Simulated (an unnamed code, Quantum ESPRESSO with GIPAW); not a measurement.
# From a shielding tensor to span, skew and asymmetry: 1H in LiH3O2

A GIPAW calculation (PBEsol, plane-wave PAW, Quantum ESPRESSO with GIPAW in a patched development version; no macroscopic shape term) gives this shielding tensor, in ppm and Cartesian axes, for one H site of LiH3O2 (atom 9; bound to O, H bond to O at 1.61 Å; site symmetry 1):

```
     16.002       13.207       11.054
     13.801       14.389        9.613
     10.438        8.716        7.558
```

The cell is the C2/m form of a database entry, atoms relaxed, static and at 0 K.

Reference lines, from the same functional and files: 1H: δ = (29.71 − σ) / 1.204, zero at TMS, fitted to 11 measured values, from Ca(BH4)2, Ca(OH)2, CsH2PO4, LiBH4, LiH, MgH2, NaH, NaOH and NH4H2PO4, with a scatter of 0.61 ppm r.m.s., with σ taken with the shape term of a sphere (7.0 ppm here). Kinds of site that fitted badly were split off after the misses were seen, so the scatter is that of the points kept.

**Task.** Find the isotropic shielding, the principal values, span and skew, and the reduced anisotropy and asymmetry, and turn them into shifts.

1. The isotropic value is a third of the trace: (16.002 + 14.389 + 7.558) / 3 = 12.65 ppm.

2. Line positions depend to first order on the symmetric part alone, (σ + σᵀ)/2. The antisymmetric part, at most 0.45 ppm here, drops out. Less the isotropic value, the symmetric part is

```
      3.352       13.504       10.746
     13.504        1.739        9.164
     10.746        9.164       -5.092
```

3. For this traceless matrix D, let p = tr(D²)/6 = 134.0 and q = det(D)/2 = 1538. With φ = arccos(q / p^(3/2)) / 3 = 2.43°, the eigenvalues are 2√p cos(φ + 120°·m): 23.13, -10.71 and -12.42. So σ11 = 0.23, σ22 = 1.94 and σ33 = 35.78 ppm.

4. Span Ω = σ33 − σ11 = 35.54 ppm. Skew κ = 3(σ_iso − σ22)/Ω = 0.90.

5. In the Haeberlen order, zz is the value farthest from σ_iso (35.78), yy the nearest (1.94). The reduced anisotropy is σ_zz − σ_iso = 23.13 ppm and η = (σ_yy − σ_xx)/(σ_zz − σ_iso) = 0.07.

6. On the shift scale δ = (29.71 − σ − 7.04) / 1.204: δ_iso = 8.33 ppm, δ11 = 18.64, δ22 = 17.22, δ33 = -10.88 ppm. From the shielding alone, a static powder pattern of a rigid site has its edges at δ11 and δ33 and its peak at δ22; dipolar couplings among these abundant spins would blur it. The line's scatter, 0.61 ppm, is the least error to expect on δ_iso. The slope was fitted to isotropic values, so its use on principal values is an assumption. The sphere's term is a rough estimate taken as isotropic; its anisotropy can move the principal values by a few ppm, most in hexagonal and trigonal cells, where this build's susceptibility is unreliable.

Measured cost of this study's runs, whether or not they are used above (PBEsol, LiH3O2, 12 atoms, k-mesh 4×4×6, cutoff 55 Ry), all on 4 MPI ranks of Arm Neoverse V2, shared host:

| program | run | wall time |
| --- | --- | --- |
| Quantum ESPRESSO's pw.x | SCF | 58 s |
| Quantum ESPRESSO's gipaw.x | NMR shieldings | 7 min |

Each time is that of one step. Some steps read the files of earlier runs, which need not all be listed here.

[Banner, clock, file and message-heading lines were taken out of the pw.x and gipaw.x logs.]

[Logs are printed without paths, hosts, clocks, repeated set-up lines and the standing remarks that a program may print on its own settings, such as how far it seeks lower states.]

[Hosts, paths, dates, database ids (printed as entryN), source tags and the programs' standing remarks are cut or masked in the printed files.]

[This study's Quantum ESPRESSO runs used a patched development version (8.0dev).]
